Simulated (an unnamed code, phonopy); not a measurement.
**Quasi-harmonic thermodynamics of LiH (Fm-3m)**

It takes space group Fm-3m (No. 225, cubic). Conventional cell: a = 3.909 Å, b = 3.909 Å, c = 3.909 Å, α = 90.00°, β = 90.00°, γ = 90.00°. Li has 6 H at 1.95 Å nearest. H has 6 Li at 1.95 Å nearest. Farther neighbours are not listed.

```yaml
method: DFT LDA, scalar-relativistic, plane waves, PAW
program: the unnamed code and phonopy 4.10.0
settings_of_one_run: cutoff 487.2 eV, 12×12×12 k-mesh, fixed occupations, highest temperature 500 K, menu sort converge, 4×4×4 q-mesh
cost: 9 runs, 6.8 min in all on 4 threads of Intel Xeon Platinum 8559C (Emerald Rapids), shared host (the runs of this entry)
notes: The database entry behind the starting cell differs from later determinations by our own check (the deuteride, about 0.2 % short). The program’s warnings: thermal expansion settings.
settings_of_these_figures: LDA, 487.2 eV, k 12×12×12, q 4×4×4
volume_expansion_coefficient_at_298_k: 100.2 1e-6/K
c_p_at_298_k: 14.35 J/mol-atom/K
entropy_at_298_k: 9.771 J/mol-atom/K
isothermal_bulk_modulus_at_298_k: 33.44 GPa
grueneisen_parameter_at_298_k: 1.170
volume_at_298_k: 8.045 Å³/atom
principal_linear_expansion_coefficients_at_298_k: 33.38, 33.38, 33.38 1e-6/K
```

Near room temperature LiH expands by 100 × 10⁻⁶/K in volume by LDA, with C_P = 14.3 J/(mol K) per mole of atoms and B_T = 33.4 GPa. C_P at room temperature is 58 % of the classical 3R an atom, so the stiffest modes are still partly frozen out.

[Logs are printed without paths, hosts, clocks, repeated set-up lines and the standing remarks that a program may print on its own settings, such as how far it seeks lower states.]

[Hosts, paths, dates, database ids (printed as entryN), source tags and the programs' standing remarks are cut or masked in the printed files.]

[A step with changed settings may run another functional than the one named; its input shows which.]
